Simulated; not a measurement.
## Charge trapping in glassy 56P2O5-28Na2O-16Al2O3 (mol %) (139 atoms)

Aim: add and remove one electron in glassy 56P2O5-28Na2O-16Al2O3 (mol %) (139 atoms), with atoms held and relaxed, and read trapping energy and localisation.

Main program and level: unnamed code; Kohn-Sham DFT, PBE, PAW (set soft_2), plane waves.

## (1) The structure

The cell holds 139 atoms: 28 P, 14 Na, 8 Al and 89 O. Cell: a = 12.341 Å, b = 12.341 Å, c = 12.341 Å, α = 90.0°, β = 90.0°, γ = 90.0°. 139 atoms (28 P, 14 Na, 8 Al, 89 O) placed at random at 2.53 g/cm³, melted at 4000 K for 10 ps at fixed volume with the Morse and Coulomb pair potential with partial charges (Pedone, Malavasi, Menziani, Cormack and Segre, J. Phys. Chem. B 110, 11780 (2006)). Quenched from 4000 K to 300 K at 200 K/ps and fixed volume, held 10 ps at zero pressure, then minimised at fixed cell.

What the set-up can't give: The quench rate of 200 K/ps far exceeds what a furnace or splat quench reaches, so expect more defects and frozen-in strain than in a real sample. The network of bonds at the start is that of the classical potential that made the cell, and needn't be the one that DFT or experiment would give. Only the Γ point is sampled, in a cell whose shortest periodic width is 12 Å.

## (2) Single point at the start

The forces at the start show how far the geometry lies from a minimum of this functional.

input.yaml

```yaml
crystal:
  lattice:
    - [12.34054, 0.0, 0.0]
    - [0.0, 12.34054, 0.0]
    - [0.0, 0.0, 12.34054]
  atoms:
    - { symbol: P, position: [0.63221, 0.29062, 0.50316] }
    - { symbol: P, position: [0.14119, 0.70633, 0.59599] }
    - { symbol: P, position: [0.57097, 0.93824, 0.56939] }
    - { symbol: P, position: [0.85897, 0.19631, 0.87804] }
    - { symbol: P, position: [0.94866, 0.26617, 0.10092] }
    - { symbol: P, position: [0.37025, 0.62837, 0.53668] }
    - { symbol: P, position: [0.23016, 0.10038, 0.87824] }
    - { symbol: P, position: [0.62207, 0.29426, 0.15317] }
    - { symbol: P, position: [0.58934, 0.04753, 0.1722] }
    - { symbol: P, position: [0.00142, 0.51224, 0.8723] }
    - { symbol: P, position: [0.38722, 0.36971, 0.20938] }
    - { symbol: P, position: [0.40327, 0.3913, 0.46015] }
    - { symbol: P, position: [0.83325, 0.40126, 0.40268] }
    - { symbol: P, position: [0.9148, 0.17822, 0.32179] }
    - { symbol: P, position: [0.80001, 0.62252, 0.97646] }
    - { symbol: P, position: [0.24266, 0.92937, 0.58064] }
    - { symbol: P, position: [0.09167, 0.92225, 0.97797] }
    - { symbol: P, position: [0.44218, 0.21314, 0.87102] }
    - { symbol: P, position: [0.5937, 0.6943, 0.23012] }
    - { symbol: P, position: [0.58604, 0.5132, 0.9031] }
    - { symbol: P, position: [0.0469, 0.14753, 0.71989] }
    - { symbol: P, position: [0.1266, 0.61747, 0.26547] }
    - { symbol: P, position: [0.72291, 0.58195, 0.62993] }
    - { symbol: P, position: [0.30326, 0.4167, 0.81643] }
    - { symbol: P, position: [0.35418, 0.04216, 0.25151] }
    - { symbol: P, position: [0.38128, 0.77829, 0.93661] }
    - { symbol: P, position: [0.91172, 0.70846, 0.53033] }
    - { symbol: P, position: [0.80885, 0.78673, 0.32029] }
    - { symbol: Na, position: [0.88293, 0.90522, 0.76478] }
    - { symbol: Na, position: [0.36605, 0.61833, 0.27026] }
    - { symbol: Na, position: [0.63204, 0.83462, 0.97368] }
    - { symbol: Na, position: [0.82732, 0.91159, 0.04879] }
    [... 101 atom lines left out ...]
    - { symbol: O, position: [0.1317, 0.88252, 0.08484] }
    - { symbol: O, position: [0.19306, 0.0312, 0.53844] }
    - { symbol: O, position: [0.96496, 0.18719, 0.80882] }
    - { symbol: O, position: [0.90354, 0.44739, 0.4907] }
    - { symbol: O, position: [0.57016, 0.85195, 0.65716] }
    - { symbol: O, position: [0.00408, 0.03834, 0.68838] }
kpoints:
  mp_grid: { grid: [1, 1, 1] }
hamiltonian:
  xc: pbe
scf:
  occupations: { method: fixed }
output:
  forces: true
```

On the command line:

```sh
> dft run input.yaml --threads 4 --pin off --max-ram 8192MiB --backend cpu --events-out ev --progress --plain --runs-dir out
```

Numbers of over 12 decimals in the logs are rounded to 6 here.

The log of the run:

```text
Engine: dft, aarch64-unknown-linux-gnu
Pseudopotentials: kind: paw
Pseudopotential: P, paw, valence charge 5, recommended cutoff 420 eV (normal), P.paw
Pseudopotential: Na, paw, valence charge 9, recommended cutoff 420 eV (normal), Na.paw
Pseudopotential: Al, paw, valence charge 3, recommended cutoff 420 eV (normal), Al.paw
Pseudopotential: O, paw, valence charge 6, recommended cutoff 420 eV (normal), O.paw
[... 5 lines on functional and potentials left out ...]
Crystal: 139 atoms, lattice volume = 1879.328 Å³
Basis set: ecut = 420 eV, 36785 PW (Γ), exchange–correlation on 180×180×180 points (8 copies of the dense FFT grid, shifted against one another)
Bands: 551, of which v1, the nominal top of the filled ones, is band 412 counted from 1 (411 counted from 0)
Symmetry: 1 space group operations
Space group: P1 (ITA 1), of the structure as read, at distance tolerance 1.2e-4 Å
k-points: 1
[... 9 lines on functional and potentials left out ...]
Initial density: superposition of atomic densities (neutral atoms: chi_scale 0, normalization atom), corrected by the library's trained network
Initial wavefunctions: pseudopotential atomic-orbital guess
Functional: x = pbe(κ = 0.804, μ = 0.219515), c = pbe(β = 0.066725)
SCF iter   1: F=—  HF=-96843.104383 eV  |F-HF|=—  |Δ(HF+E_count)|=         —  Δρ=5.09e-3  dr2=8.61e-1  ethr=1.77e-3  ⟨swp⟩=7.0  Hψ=1967  notcnv=0  defer=137
preconditioner: auto → Resta (q_TF=auto, 2.378 Å⁻¹)  ε∞=2.8  [insulator: Δε(μ)=2.296 eV  Ē_g=17.953 eV  n_scr=436 (ndim 8)  ℏωp=24.2 eV  f_vac=0.177  ε∞_Penn≈2.8]
SCF iter   2: F=—  HF=-96842.896503 eV  |F-HF|=—  |Δ(HF+E_count)|=   2.08e-1  Δρ=2.65e-3  dr2=2.01e-1  ethr=1.04e-4  ⟨swp⟩=3.0  Hψ=884  notcnv=0  defer=137
SCF iter   3: F=—  HF=-96842.847952 eV  |F-HF|=—  |Δ(HF+E_count)|=   4.86e-2  Δρ=1.12e-3  dr2=6.07e-2  ethr=2.44e-5  ⟨swp⟩=4.0  Hψ=731  notcnv=0  defer=128
automatic band count: iteration 3 solves 542 bands in place of 551: the levels show a gap, and the empty bands left out lie too high to hold charge; the band table lists the bands solved (type scf.n_extra_bands for more)
SCF iter   4: F=—  HF=-96842.828356 eV  |F-HF|=—  |Δ(HF+E_count)|=   1.96e-2  Δρ=4.98e-4  dr2=5.44e-3  ethr=7.37e-6  ⟨swp⟩=4.0  Hψ=745  notcnv=0  defer=128
SCF iter   5: F=—  HF=-96842.828049 eV  |F-HF|=—  |Δ(HF+E_count)|=   3.07e-4  Δρ=2.91e-4  dr2=1.32e-3  ethr=6.61e-7  ⟨swp⟩=3.0  Hψ=908  notcnv=0  defer=128
SCF iter   6: F=—  HF=-96842.827980 eV  |F-HF|=—  |Δ(HF+E_count)|=   6.85e-5  Δρ=7.60e-5  dr2=9.36e-5  ethr=1.60e-7  ⟨swp⟩=3.0  Hψ=781  notcnv=0  defer=128
SCF iter   7: F=—  HF=-96842.832436 eV  |F-HF|=—  |Δ(HF+E_count)|=   4.46e-3  Δρ=3.68e-5  dr2=2.20e-5  ethr=1.14e-8  ⟨swp⟩=3.0  Hψ=971  notcnv=0  defer=127
SCF iter   8: F=—  HF=-96842.832439 eV  |F-HF|=—  |Δ(HF+E_count)|=   3.24e-6  Δρ=1.13e-5  dr2=2.25e-6  ethr=2.67e-9  ⟨swp⟩=3.0  Hψ=775  notcnv=0  defer=128
SCF iter   9: F=—  HF=-96842.832441 eV  |F-HF|=—  |Δ(HF+E_count)|=   1.45e-6  Δρ=4.18e-6  dr2=3.04e-7  ethr=2.72e-10  ⟨swp⟩=3.0  Hψ=778  notcnv=0  defer=128
SCF iter  10: F=-96842.832441 eV  HF=-96842.832441 eV  |F-HF|=1.44e-8  |Δ(HF+E_count)|=   2.21e-7  Δρ=2.28e-6  dr2=8.43e-8  ethr=1.21e-11  ⟨swp⟩=6.0  Hψ=1824  notcnv=0
SCF 1 converged in 10 iterations: F = -96842.832441 eV  dr2 = 8.43e-8
  greatest PAW one-centre occupation: 0.999 electrons in one spin orbital (limit 2), on the Na atom at site 41 (counted from 0), in its partial waves of l = 0
SCF converged after 10 iterations
Free energy (F): -96842.832441 eV
Harris-Foulkes:  -96842.832441 eV  (|F-HF|=1.44e-8)
Internal energy: -96842.832441 eV  (E = F + TS)
E sigma→0 (E₀):  -96842.832441 eV
Fermi energy:    4.552028 eV
--- Per-component energies (eV) ---
  E_band       = -6398.862747
  E_kinetic    = 19972.410894
  E_local      = -66488.699448  (includes V_loc(G=0)·N_el)
  E_nonlocal   = 6821.614430
  E_hartree    = 24238.413646
  E_xc         = -9234.565740
  E_vxc        = -11120.956955  (∫ρ·V_xc dr)
  E_paw        = -37501.902876  (= ΣΔE_a)
  E_vpaw       = -4060.288018  (= ΣTr[D̂ρ^β])
  E_aug_tail   = 0.225264  (compensation charges beyond the density's cutoff)
  E_ewald      = -34650.328612
  E_smearing   = -0.000000  (= −TS)
  E_closure    = 0.000000  (closes the sum)
  Σ components = -96842.832441   (vs F -96842.832441, Δ=0.00e0)
--- Forces (eV/Å), atoms counted from 1 ---
  atom   1  P      1.80671745    -2.53042138    -0.83477044
  atom   2  P      1.36357763     3.07523825     2.38546188
  atom   3  P     -2.53999136     0.26670898    -0.21163542
  atom   4  P     -0.80435230    -1.62308491    -2.52278510
  atom   5  P      0.98482334     2.37056634     2.52330518
  atom   6  P      1.92589273     3.92280220     0.07307944
  atom   7  P     -1.29463197     1.07794011     2.68078771
  atom   8  P      5.17066866     1.70069442     0.51142611
  atom   9  P      1.10290728    -0.06508468     0.92561775
  atom  10  P      0.52030385    -2.24626812    -0.29568016
  atom  11  P      1.14137596    -1.18128506    -2.44717264
  atom  12  P     -1.05653187    -1.75786018     0.96650975
  atom  13  P      1.83838341     1.88982665     0.97377871
  atom  14  P      0.79571756     0.21551113     0.74368347
[...]
atom 138  O      0.44709923    -1.72994876     2.17248057
  atom 139  O     -0.35594700    -0.69550329    -0.13537498
  max |Σ_I F_I| component: 1.43e-4 eV/Å
```

Run time: 36 s. Hardware: 4 threads of Arm Neoverse V1, shared host; peak memory 2.7 GiB.

The column dr2 measures how far the density is from self-consistency, as an energy; F and HF (Harris–Foulkes) agree once it is small.

The r.m.s. force at the start is 1.3 eV/Å.

## (3) Relaxation

With the cell held, the atoms are moved downhill towards a nearby minimum.

input.yaml

```yaml
crystal:
  lattice:
    - [12.34054, 0.0, 0.0]
    - [0.0, 12.34054, 0.0]
    - [0.0, 0.0, 12.34054]
  atoms:
    [... the 139 atom lines of step 2 ...]
kpoints:
  mp_grid: { grid: [1, 1, 1] }
hamiltonian:
  xc: pbe
scf:
  occupations: { method: fixed }
output:
  forces: true
relax:
  f_tol: 0.05
  max_steps: 120
```

The log of the run:

```text
[...]
Crystal: 139 atoms, lattice volume = 1879.328 Å³
Basis set: ecut = 420 eV, 36785 PW (Γ), exchange–correlation on 180×180×180 points (8 copies of the dense FFT grid, shifted against one another)
Bands: 551, of which v1, the nominal top of the filled ones, is band 412 counted from 1 (411 counted from 0)
Symmetry: 1 space group operations
[...]
k-points: 1
[...]
SCF iter   1: F=—  HF=-96843.104382 eV  |F-HF|=—  |Δ(HF+E_count)|=         —  Δρ=5.09e-3  dr2=8.61e-1  ethr=1.77e-3  ⟨swp⟩=7.0  Hψ=1967  notcnv=0  defer=137
[...]
SCF iter   7: F=-96842.832430 eV  HF=-96842.832436 eV  |F-HF|=6.84e-6  |Δ(HF+E_count)|=   4.72e-5  Δρ=3.79e-5  dr2=2.32e-5  ethr=7.58e-9  ⟨swp⟩=6.0  Hψ=1681  notcnv=0
SCF 1 converged in 7 iterations: F = -96842.832430 eV  dr2 = 2.32e-5
[...]
relax step   1: F+E_penalty+E_count = -96842.83242954 eV  Δ(F+E_penalty+E_count) = +0.000e0 eV  max|allowed force component| = 5.181e0 eV/Å  Δτ_max = 0.0000 Å  (7 SCF iters, dr2 threshold 6.25e-5 eV, accepted)
[... from here on, the SCF cycles and remarks between the steps are left out ...]
relax step   2: F+E_penalty+E_count = -96847.66324263 eV  Δ(F+E_penalty+E_count) = -4.831e0 eV  max|allowed force component| = 4.040e0 eV/Å  Δτ_max = 0.1971 Å  (7 SCF iters, dr2 threshold 1.00e-4 eV, accepted)
relax step   3: F+E_penalty+E_count = -96852.52534683 eV  Δ(F+E_penalty+E_count) = -4.862e0 eV  max|allowed force component| = 1.420e0 eV/Å  Δτ_max = 0.1949 Å  (7 SCF iters, dr2 threshold 1.00e-4 eV, accepted)
relax step   4: F+E_penalty+E_count = -96854.12205976 eV  Δ(F+E_penalty+E_count) = -1.597e0 eV  max|allowed force component| = 8.862e-1 eV/Å  Δτ_max = 0.2000 Å  (7 SCF iters, dr2 threshold 1.00e-4 eV, accepted)
relax step   5: F+E_penalty+E_count = -96855.07488195 eV  Δ(F+E_penalty+E_count) = -9.528e-1 eV  max|allowed force component| = 4.412e-1 eV/Å  Δτ_max = 0.1927 Å  (7 SCF iters, dr2 threshold 9.71e-5 eV, accepted)
relax step   6: F+E_penalty+E_count = -96855.46541569 eV  Δ(F+E_penalty+E_count) = -3.905e-1 eV  max|allowed force component| = 3.612e-1 eV/Å  Δτ_max = 0.2000 Å  (7 SCF iters, dr2 threshold 4.83e-5 eV, accepted)
relax step   7: F+E_penalty+E_count = -96855.84302832 eV  Δ(F+E_penalty+E_count) = -3.776e-1 eV  max|allowed force component| = 4.003e-1 eV/Å  Δτ_max = 0.1950 Å  (7 SCF iters, dr2 threshold 3.23e-5 eV, accepted)
relax step   8: F+E_penalty+E_count = -96856.13326511 eV  Δ(F+E_penalty+E_count) = -2.902e-1 eV  max|allowed force component| = 5.921e-1 eV/Å  Δτ_max = 0.1950 Å  (6 SCF iters, dr2 threshold 1.00e-4 eV, accepted)
relax step   9: F+E_penalty+E_count = -96856.46629281 eV  Δ(F+E_penalty+E_count) = -3.330e-1 eV  max|allowed force component| = 4.823e-1 eV/Å  Δτ_max = 0.1949 Å  (6 SCF iters, dr2 threshold 1.00e-4 eV, accepted)
relax step  10: F+E_penalty+E_count = -96856.54650225 eV  Δ(F+E_penalty+E_count) = -8.021e-2 eV  max|allowed force component| = 1.770e0 eV/Å  Δτ_max = 0.1931 Å  (7 SCF iters, dr2 threshold 1.00e-4 eV, accepted)
relax step  11: F+E_penalty+E_count = -96856.83565705 eV  Δ(F+E_penalty+E_count) = -2.892e-1 eV  max|allowed force component| = 3.389e-1 eV/Å  Δτ_max = 0.2000 Å  (7 SCF iters, dr2 threshold 1.00e-4 eV, accepted)
relax step  12: F+E_penalty+E_count = -96856.89772511 eV  Δ(F+E_penalty+E_count) = -6.207e-2 eV  max|allowed force component| = 2.524e-1 eV/Å  Δτ_max = 0.1010 Å  (7 SCF iters, dr2 threshold 7.18e-6 eV, accepted)
relax step  13: F+E_penalty+E_count = -96856.94628211 eV  Δ(F+E_penalty+E_count) = -4.856e-2 eV  max|allowed force component| = 1.556e-1 eV/Å  Δτ_max = 0.2000 Å  (8 SCF iters, dr2 threshold 3.98e-6 eV, accepted)
relax step  14: F+E_penalty+E_count = -96856.97300400 eV  Δ(F+E_penalty+E_count) = -2.672e-2 eV  max|allowed force component| = 1.749e-1 eV/Å  Δτ_max = 0.0530 Å  (6 SCF iters, dr2 threshold 9.21e-6 eV, accepted)
relax step  15: F+E_penalty+E_count = -96857.00387838 eV  Δ(F+E_penalty+E_count) = -3.087e-2 eV  max|allowed force component| = 8.513e-2 eV/Å  Δτ_max = 0.2000 Å  (7 SCF iters, dr2 threshold 1.16e-5 eV, accepted)
relax step  16: F+E_penalty+E_count = -96857.02821338 eV  Δ(F+E_penalty+E_count) = -2.434e-2 eV  max|allowed force component| = 1.005e-1 eV/Å  Δτ_max = 0.1995 Å  (10 SCF iters, accepted)
relax step  17: F+E_penalty+E_count = -96857.03983455 eV  Δ(F+E_penalty+E_count) = -1.162e-2 eV  max|allowed force component| = 1.516e-1 eV/Å  Δτ_max = 0.1974 Å  (10 SCF iters, accepted)
relax step  18: F+E_penalty+E_count = -96857.01718926 eV  Δ(F+E_penalty+E_count) = +2.265e-2 eV  max|allowed force component| = 4.038e-1 eV/Å  Δτ_max = 0.2000 Å  (7 SCF iters, dr2 threshold 2.30e-5 eV, rejected (line search))
relax step  19: F+E_penalty+E_count = -96857.06531880 eV  Δ(F+E_penalty+E_count) = -2.548e-2 eV  max|allowed force component| = 7.108e-2 eV/Å  Δτ_max = 0.0952 Å  (9 SCF iters, accepted)
relax step  20: F+E_penalty+E_count = -96857.07017079 eV  Δ(F+E_penalty+E_count) = -4.852e-3 eV  max|allowed force component| = 1.080e-1 eV/Å  Δτ_max = 0.0672 Å  (9 SCF iters, accepted)
relax step  21: F+E_penalty+E_count = -96857.07496882 eV  Δ(F+E_penalty+E_count) = -4.798e-3 eV  max|allowed force component| = 6.277e-2 eV/Å  Δτ_max = 0.0291 Å  (6 SCF iters, dr2 threshold 2.56e-6 eV, accepted)
relax step  22: F+E_penalty+E_count = -96857.07899467 eV  Δ(F+E_penalty+E_count) = -4.026e-3 eV  max|allowed force component| = 5.493e-2 eV/Å  Δτ_max = 0.0267 Å  (8 SCF iters, accepted)
relax step  23: F+E_penalty+E_count = -96857.08253609 eV  Δ(F+E_penalty+E_count) = -3.541e-3 eV  max|allowed force component| = 5.637e-2 eV/Å  Δτ_max = 0.0339 Å  (8 SCF iters, accepted)
relax step  24: F+E_penalty+E_count = -96857.08570023 eV  Δ(F+E_penalty+E_count) = -3.164e-3 eV  max|allowed force component| = 5.623e-2 eV/Å  Δτ_max = 0.0448 Å  (9 SCF iters, accepted)
relax step  25: F+E_penalty+E_count = -96857.08905290 eV  Δ(F+E_penalty+E_count) = -3.353e-3 eV  max|allowed force component| = 8.870e-2 eV/Å  Δτ_max = 0.0514 Å  (7 SCF iters, dr2 threshold 3.15e-6 eV, accepted)
relax step  26: F+E_penalty+E_count = -96857.09349932 eV  Δ(F+E_penalty+E_count) = -4.446e-3 eV  max|allowed force component| = 1.983e-1 eV/Å  Δτ_max = 0.0769 Å  (7 SCF iters, dr2 threshold 7.83e-6 eV, accepted)
relax step  27: F+E_penalty+E_count = -96857.09954410 eV  Δ(F+E_penalty+E_count) = -6.045e-3 eV  max|allowed force component| = 2.801e-1 eV/Å  Δτ_max = 0.0647 Å  (5 SCF iters, dr2 threshold 3.93e-5 eV, accepted)
relax step  28: F+E_penalty+E_count = -96857.10955661 eV  Δ(F+E_penalty+E_count) = -1.001e-2 eV  max|allowed force component| = 5.160e-1 eV/Å  Δτ_max = 0.1612 Å  (6 SCF iters, dr2 threshold 7.85e-5 eV, accepted)
relax step  29: F+E_penalty+E_count = -96857.11916272 eV  Δ(F+E_penalty+E_count) = -9.606e-3 eV  max|allowed force component| = 5.253e-1 eV/Å  Δτ_max = 0.0403 Å  (5 SCF iters, dr2 threshold 1.00e-4 eV, accepted)
relax step  30: F+E_penalty+E_count = -96857.16191996 eV  Δ(F+E_penalty+E_count) = -4.276e-2 eV  max|allowed force component| = 3.423e-1 eV/Å  Δτ_max = 0.2000 Å  (6 SCF iters, dr2 threshold 1.00e-4 eV, accepted)
relax step  31: F+E_penalty+E_count = -96857.18436199 eV  Δ(F+E_penalty+E_count) = -2.244e-2 eV  max|allowed force component| = 3.098e-1 eV/Å  Δτ_max = 0.1367 Å  (6 SCF iters, dr2 threshold 4.98e-5 eV, accepted)
relax step  32: F+E_penalty+E_count = -96857.20283999 eV  Δ(F+E_penalty+E_count) = -1.848e-2 eV  max|allowed force component| = 5.344e-1 eV/Å  Δτ_max = 0.1383 Å  (6 SCF iters, dr2 threshold 4.08e-5 eV, accepted)
relax step  33: F+E_penalty+E_count = -96857.23016148 eV  Δ(F+E_penalty+E_count) = -2.732e-2 eV  max|allowed force component| = 6.594e-1 eV/Å  Δτ_max = 0.0709 Å  (5 SCF iters, dr2 threshold 1.00e-4 eV, accepted)
relax step  34: F+E_penalty+E_count = -96857.34519666 eV  Δ(F+E_penalty+E_count) = -1.150e-1 eV  max|allowed force component| = 6.815e-1 eV/Å  Δτ_max = 0.1929 Å  (7 SCF iters, dr2 threshold 1.00e-4 eV, accepted)
relax step  35: F+E_penalty+E_count = -96857.30543422 eV  Δ(F+E_penalty+E_count) = +3.976e-2 eV  max|allowed force component| = 1.372e0 eV/Å  Δτ_max = 0.1945 Å  (7 SCF iters, dr2 threshold 1.00e-4 eV, rejected (line search))
relax step  36: F+E_penalty+E_count = -96857.42511757 eV  Δ(F+E_penalty+E_count) = -7.992e-2 eV  max|allowed force component| = 5.156e-1 eV/Å  Δτ_max = 0.0973 Å  (10 SCF iters, accepted)
relax step  37: F+E_penalty+E_count = -96857.48257021 eV  Δ(F+E_penalty+E_count) = -5.745e-2 eV  max|allowed force component| = 1.461e-1 eV/Å  Δτ_max = 0.0963 Å  (5 SCF iters, dr2 threshold 1.00e-4 eV, accepted)
relax step  38: F+E_penalty+E_count = -96857.51145590 eV  Δ(F+E_penalty+E_count) = -2.889e-2 eV  max|allowed force component| = 8.528e-2 eV/Å  Δτ_max = 0.1500 Å  (9 SCF iters, accepted)
relax step  39: F+E_penalty+E_count = -96857.52309276 eV  Δ(F+E_penalty+E_count) = -1.164e-2 eV  max|allowed force component| = 2.297e-1 eV/Å  Δτ_max = 0.1909 Å  (10 SCF iters, accepted)
relax step  40: F+E_penalty+E_count = -96857.47958367 eV  Δ(F+E_penalty+E_count) = +4.351e-2 eV  max|allowed force component| = 3.125e-1 eV/Å  Δτ_max = 0.2000 Å  (8 SCF iters, dr2 threshold 1.80e-5 eV, rejected (line search))
relax step  41: F+E_penalty+E_count = -96857.54969287 eV  Δ(F+E_penalty+E_count) = -2.660e-2 eV  max|allowed force component| = 1.208e-1 eV/Å  Δτ_max = 0.0951 Å  (10 SCF iters, accepted)
relax step  42: F+E_penalty+E_count = -96857.55477569 eV  Δ(F+E_penalty+E_count) = -5.083e-3 eV  max|allowed force component| = 8.435e-2 eV/Å  Δτ_max = 0.0238 Å  (6 SCF iters, dr2 threshold 4.03e-6 eV, accepted)
relax step  43: F+E_penalty+E_count = -96857.53750993 eV  Δ(F+E_penalty+E_count) = +1.727e-2 eV  max|allowed force component| = 2.325e-1 eV/Å  Δτ_max = 0.1500 Å  (10 SCF iters, rejected (line search))
relax step  44: F+E_penalty+E_count = -96857.56629669 eV  Δ(F+E_penalty+E_count) = -1.152e-2 eV  max|allowed force component| = 4.081e-2 eV/Å  Δτ_max = 0.0719 Å  (9 SCF iters, accepted)
SCF converged after 9 iterations
Free energy (F): -96857.566297 eV
[...]
Internal energy: -96857.566297 eV  (E = F + TS)
E sigma→0 (E₀):  -96857.566297 eV
Fermi energy:    3.643352 eV
[...]
Σ components = -96857.566297   (vs F -96857.566297, Δ=0.00e0)
--- Forces (eV/Å), atoms counted from 1 ---
  atom   1  P     -0.01054423     0.02169527     0.00220025
  atom   2  P      0.00987066    -0.01532428    -0.00131979
  atom   3  P      0.01190628     0.00392159    -0.01618000
  atom   4  P      0.00760152     0.00143607    -0.00263138
[...]
atom 139  O      0.00429447     0.00406382    -0.00312479
  max |Σ_I F_I| component: 9.88e-5 eV/Å
--- Relaxed structure (44 steps of the walk, 40 accepted, 0 SCFs on fresh bases) ---
  F+E_penalty+E_count = -96857.56629669 eV   max|allowed force component| = 4.081e-2 eV/Å
  atoms:
    - { symbol: P, position: [0.647966, 0.311314, 0.508606] }
    - { symbol: P, position: [0.151745, 0.720215, 0.593320] }
    - { symbol: P, position: [0.584852, 0.960554, 0.594509] }
    - { symbol: P, position: [0.855977, 0.206664, 0.875825] }
[...]
- { symbol: O, position: [-0.036405, 0.067613, 0.673959] }
```

Run time: 19 min. Hardware: 4 threads; peak memory 2.7 GiB; 74 min of CPU time.

The relaxation converged after 44 steps, 14.7 eV below its start, with a largest force component of 0.041 eV/Å.

(Part 1 of 5 ends here.)

[Logs are printed without paths, hosts, clocks, repeated set-up lines and the standing remarks that a program may print on its own settings, such as how far it seeks lower states.]

[Hosts, paths, dates, database ids (printed as entryN), source tags and the programs' standing remarks are cut or masked in the printed files.]
